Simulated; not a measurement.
# The antisite Al_N in AlN (F-43m) at charge +2, part 2 of 2

Aim: the structure, spin and electronic states of Al_N in AlN (F-43m) with charge +2. The model is a cell of 54 host atoms with 1 N taken out and 1 Al put in.

Plane-wave PAW DFT, r2SCAN; relaxation and single points of a defect supercell at fixed charge in a uniform background.

So far: Starting point; Relaxation, r2SCAN.

## Step 3: Levels and charges at this geometry

Level of this step: plane-wave PAW DFT, r2SCAN; single point of a charged defect supercell on the structure relaxed with r2SCAN.

Defect states can disperse in a cell of this size, so the energy is taken again at a 2×2×2 shifted mesh, on the relaxed structure. This run also reports how far each state near the gap is spread, and the spin density at the nuclei.

The sampling is now a 2×2×2 shifted mesh.

Input file qp2_M2.point/input.yaml:

```yaml
crystal:
  checkpoint: "../qp2_M2.relax.run"
  host: checkpoint
total_charge: 2
basis:
  ecutwfc: 500
  xc_grid: 2
hamiltonian:
  xc: r2scan
kpoints:
  mp_grid: { grid: [2, 2, 2], shift: [0.5, 0.5, 0.5] }
magnetization:
  spin_polarized: true
  initial_magnetization: 2
  spin_locking: { lock_magnetization: hard }
scf:
  occupations: { method: fermi_dirac, width: 0.01 }
  max_iter: 80
output:
  forces: true
  eigenvalues: true
  charged_corrections:
    epsilon: 4.64
    static_epsilon: 8.52
    defect_position: [0.416667, 0.416667, 0.416667]
  eigenstates: { localisation: true }
  populations: true
  efg: {}
checkpoint:
  read: "../qp2_M2.relax.run"
  write: "../qp2_M2.point.run"
  compress: false
  write_wavefunctions: false
  write_every: 100000
```

The run is started by

```console
$ dft run input.yaml --threads 4 --pin off --max-ram 7536MiB --backend cpu --events-out ev --progress --plain --runs-dir out
```

Numbers of over 12 decimals in the logs are rounded to 6 here.

The log of the run:

```text
[...]
crystal.checkpoint: the structure is that of <dir>, a `relax` run, at its step 35: its result, under r2scan at a charge of 2 e; 54 atoms read, 0 with a starting moment; crystal.structure_sha256 for this input is
[...]
Crystal: 54 atoms, lattice volume = 563.217 Å³
Basis set: ecut = 500 eV, 14331 PW (Γ), exchange–correlation on 144×144×144 points (8 copies of the dense FFT grid, shifted against one another)
Bands: 161, of which v1, the nominal top of the filled ones, is band 106 counted from 1 (105 counted from 0)
Symmetry: 1 space group operations
[...]
k-points: 4 of 8 (time reversal used)
[...]
Stability of the state it starts from, as read at its close in the collinear treatment: not read, because the mixer in use, unlike msr1, does not test its closes by its own steps (another_mixer); its run was given moments
Starting moments: Σ|m| = 2 μB on 54 of 54 sites; this step starts from the density that it was given
[...]
SCF iter  13: F=-25231.271548 eV  HF=-25231.271548 eV  |F-HF|=3.82e-10  |Δ(HF+E_count)|=   5.56e-9  Δρ=4.04e-7 (↑3.88e-7 ↓4.04e-7)  dr2=3.16e-9  dr2_τ=2.24e-11  dr2_m=7.32e-11  M=2.000 μB ∫|m|=2.147 μB  ethr=5.38e-12  ⟨swp⟩=3.6  Hψ=3112  notcnv=0
SCF 1 converged in 13 iterations: F = -25231.271548 eV  dr2 = 3.16e-9
[...]
this state was not tested for a lower state beside it, because the mixer in use, unlike msr1, does not test its closes by its own steps (another_mixer; see scf.mixing.algorithm and scf.lower_state_search)
SCF converged after 13 iterations
Magnetization: 2.0000 μB (107.0000 up, 105.0000 down)
Absolute magnetization: 2.1565 μB (∫|ρ↑−ρ↓|, with the PAW one-centre terms)
[...]
Per-site moments (μB) at R_I (Å): [(0.000271599, 0.775807), (0.000603746, 0.775805), (0.00367989, 0.767942), [... 51 left out ...]
Free energy (F): -25231.271548 eV
[...]
Internal energy: -25231.271548 eV  (E = F + TS)
E sigma→0 (E₀):  -25231.271548 eV
Fermi energy:    10.209075 (↑ 10.209075, ↓ 8.956597) eV
[...]
--- Forces (eV/Å), atoms counted from 1 ---
  atom   1  Al     0.04154033     0.04056329     0.03955136
  atom   2  N     -0.02373346    -0.05861627    -0.02579631
  [... 19 atoms left out ...]
  atom  22  N     -0.13575305    -0.08765887    -0.10905679
  [... 1 atom left out ...]
  atom  24  N      0.01401002     0.02915491    -0.03940376
  [... 1 atom left out ...]
  atom  26  N     -0.02633516    -0.00684965     0.03015853
  atom  27  Al     0.02968639     0.08897502    -0.03504558
  atom  28  Al     0.05639695    -0.02956221    -0.06979991
  atom  29  Al    -0.05265464    -0.03500132    -0.00211204
  [... 2 atoms left out ...]
  atom  32  N      0.00874125    -0.03132968    -0.03435620
  atom  33  Al    -0.02887829     0.01488768     0.05397639
  [... 6 atoms left out ...]
  atom  40  N      0.03153855    -0.12456596     0.06128285
  [... 4 atoms left out ...]
  atom  45  Al     0.01678087     0.00703340     0.09351356
  [... 9 atoms left out ...]
  max |Σ_I F_I| component: 3.01e-2 eV/Å
--- PAW observables at the nuclei: V_zz in 10²¹ V/m², potentials from the cell's mean, atoms counted from 1 ---
  [... 42 lines on atoms farther from the defect left out ...]
  atom  22  N  V_zz =    +0.783566   η = 0.0445   by run symmetry: allowed
            electrostatic potential = -515.770080 V   contact ρ = 1409.815493 e/Å³   contact ρ_s (e/Å³): all electrons +0.838298, valence +0.904477
  [... 2 lines on atoms farther from the defect left out ...]
  atom  24  N  V_zz =    +1.949568   η = 0.3588   by run symmetry: allowed
[...]
atom  26  N  V_zz =    -0.594992   η = 0.2459   by run symmetry: allowed
[...]
atom  27  Al V_zz =    +5.113548   η = 0.6530   by run symmetry: allowed
[...]
atom  28  Al V_zz =    +1.922414   η = 0.6845   by run symmetry: allowed
[...]
atom  29  Al V_zz =    -4.586214   η = 0.5180   by run symmetry: allowed
[...]
atom  32  N  V_zz =    +1.841048   η = 0.1485   by run symmetry: allowed
[...]
atom  33  Al V_zz =    +3.526728   η = 0.3417   by run symmetry: allowed
[...]
atom  40  N  V_zz =    +0.710442   η = 0.3317   by run symmetry: allowed
[...]
atom  45  Al V_zz =    +5.025203   η = 0.6280   by run symmetry: allowed
[...]
--- Charged-cell corrections in eV (Makov–Payne, q = +2.000 e, ε = 4.640 of the electrons, 8.520 with the ions) ---
[...]
E_corr1          = +2.170758  (monopole, q²α_M/2εL)
  F Makov-Payne    = n/a  (the rows are of the electrons' constant alone; dft place-levels tells what screens the charge)
[...]
--- Band table (eV; the first three rows and the last of 8) ---
[...]
[... further k-points left out ...]
--- Löwdin populations: 54 sites ---
  site symbol       q [e]    m [muB]
     0     Al      1.8454     0.0008
     1      N      6.0395     0.0013
  [... 19 atoms left out ...]
    21      N      6.0027     0.0935
  [... 1 atom left out ...]
    23      N      5.9648    -0.0023
  [... 1 atom left out ...]
    25      N      6.0437     0.0168
    26     Al      2.0466     0.2212
    27     Al      2.4245     0.3080
    28     Al      2.1144     0.2442
  [... 2 atoms left out ...]
    31      N      6.0130    -0.0016
    32     Al      2.0485     0.2338
  [... 6 atoms left out ...]
    39      N      5.9997     0.0925
  [... 4 atoms left out ...]
    44     Al      2.0669     0.2396
  [... 9 atoms left out ...]
  spilling = 0.008931 (of n_electrons = 212.000000)
```

Wall time 2.3 min (4 threads of Arm Neoverse V1, shared host); peak memory 2.9 GiB.

Under r2SCAN at a 2×2×2 shifted mesh the largest force component on this structure is 0.14 eV/Å, so it isn't at rest in these settings.

States next to the filling edge at the first k-point, on the run's own zero (eigenstates.tsv). The participation number counts the atoms that a state is spread over, of 54; bands count from 0.

```
spin  band  energy (eV)  occupation  participation  largest share on  share
down    99        6.425        1.00           27.8               N48   0.07
down   100        6.475        1.00           25.9               N14   0.10
down   101        6.502        1.00           26.5               N32   0.09
down   102        6.724        1.00           20.9               N18   0.10
down   103        6.742        1.00           21.1               N50   0.11
down   104        6.872        1.00           16.4              Al28   0.14
down   105       10.977        0.00           16.5              Al27   0.14
down   106       11.379        0.00           15.1              Al28   0.15
down   107       11.464        0.00           12.1              Al33   0.20
down   108       11.729        0.00           39.6              Al45   0.07
down   109       11.903        0.00           45.1              Al29   0.06
  up   101        6.478        1.00           26.1               N32   0.09
  up   102        6.502        1.00           33.8              Al28   0.05
  up   103        6.712        1.00           20.5               N18   0.12
  up   104        6.730        1.00           21.8               N50   0.11
  up   105        9.637        1.00           12.3              Al28   0.13
  up   106        9.988        1.00           11.3              Al45   0.16
  up   107       10.901        0.00           14.2              Al28   0.16
  up   108       11.504        0.00           31.1              Al33   0.11
  up   109       11.753        0.00           43.6              Al45   0.05
  up   110       11.867        0.00           41.6              Al27   0.06
  up   111       12.211        0.00           42.0              Al45   0.05
```

Under r2SCAN at the first k-point of a 2×2×2 shifted mesh, the highest filled state is spin up, spread over 11 of 54 atoms, and the lowest empty one, 0.91 eV above it, is spin up, spread over 14 of 54 atoms.

Valence electrons by atom (Löwdin), nearest atoms first, with the excess over far atoms of the same element, which can also hold differences between inequivalent host sites (the log counts sites from 0):

| atom | distance from the centre (Å) | electrons | excess |
| --- | --- | --- | --- |
| Al28 | 1.69 | 2.425 | 0.580 |
| Al29 | 1.92 | 2.114 | 0.269 |
| Al33 | 1.96 | 2.049 | 0.204 |
| Al45 | 2.08 | 2.067 | 0.222 |
| Al27 | 2.09 | 2.047 | 0.202 |
| N24 | 2.96 | 5.965 | -0.083 |
| N22 | 3.06 | 6.003 | -0.045 |
| N40 | 3.07 | 6.000 | -0.048 |

The largest moments in the atoms' spheres: N22 0.07, N40 0.07, Al28 0.05, N34 0.04, N16 0.04, N12 0.04 μB.

Contact couplings A = (2/3) μ0 ge μB gN μN ρs / (2S h), for each element's most abundant magnetic isotope:

| atom | isotope | distance from the centre (Å) | contact spin density (e/Å³) | A (MHz) |
| --- | --- | --- | --- | --- |
| Al45 | 27Al | 2.08 | 1.73 | 149.5 |
| Al27 | 27Al | 2.09 | 1.56 | 135.0 |
| Al28 | 27Al | 1.69 | 1.53 | 132.2 |
| Al33 | 27Al | 1.96 | 1.37 | 118.2 |
| Al29 | 27Al | 1.92 | 1.01 | 87.1 |
| N22 | 14N | 3.06 | 0.838 | 20.1 |
| N40 | 14N | 3.07 | 0.808 | 19.3 |
| Al21 | 27Al | 4.76 | 0.168 | 14.6 |
| Al3 | 27Al | 4.76 | 0.162 | 14.0 |
| N34 | 14N | 3.17 | 0.471 | 11.3 |

From the caveats of place-levels on the r2SCAN run of this state at a 2×2×2 shifted mesh, each cut to its opening words:

- charge +2 (2 μB): it parts from the run at its places by a charge that spreads by about 2 Å along one vector (1.3 Å or more is wide), by its potential at epsilon 4.64, taken for [...]
- charge +2 (2 μB): its alignment with the host at atomic sites is doubtful: the mean over the far sites moves by -0.1464 eV from their farther parts to their nearer, more than [...]
- charge +2 (2 μB): flagged: stability check not made

## Step 4: Outcome

* charge: +2
* total moment: 2.00 μB, locked in the input
* energy gained in the first finished relaxation of this state as set up: 13.13 eV, from the randomly displaced start
* largest displacement from the ideal sites: 1.69 Å
* neighbours of Al28: N 1.88, N 1.90, N 1.91, Al 2.31, Al 2.32, Al 2.38 Å
* move of Al28 off its site: 1.69 Å
* highest filled state at the first k-point: spin up, spread over 11 of 54 atoms
* lowest empty state at the first k-point: 0.91 eV above it, spin up, spread over 14 of 54 atoms

At charge +2 the cell relaxes by 13.13 eV from its start (a figure that depends in part on that start) in its first finished relaxation; after the last one (r2SCAN) atoms stand up to 1.69 Å from the ideal sites; at the first k-point the highest filled state is spread over 11 of 54 atoms and the lowest empty one lies 0.91 eV above it. place-levels (r2SCAN) holds charge +2 at 2 μB (lowest) and 0 μB (0.34 eV over the lowest), and puts (+2/+1) at 3.43 eV (no change of the lowest state) above the valence top, with a gap of 3.93 eV. The energy fell by 13.126 eV from the randomly displaced start; against the sites as typed, Al28 ends farthest off, by 1.69 Å, once the mean shift is taken out. Al28 ends 1.69 Å from where it was put, so the defect's name tells the start alone. Against a neutral run at the same places, place-levels reads the difference in charge as wide (2.02 Å where it is widest against the cell, wide from 1.31 Å); the carrier so read can be that of either run. Keep in mind: r2SCAN makes the gap too small and tends to spread out bound carriers; force components of up to 0.14 eV/Å remain in a run at the final settings.

[Logs are printed without paths, hosts, clocks, repeated set-up lines and the standing remarks that a program may print on its own settings, such as how far it seeks lower states.]

[Hosts, paths, dates, database ids (printed as entryN), source tags and the programs' standing remarks are cut or masked in the printed files.]

[A defect's name tells the site on which it was built; relaxed atoms can leave that site.]

[For some hosts the program warned that the k-mesh of the response run may be too coarse for force constants and the static dielectric constant; such warnings are not shown here.]
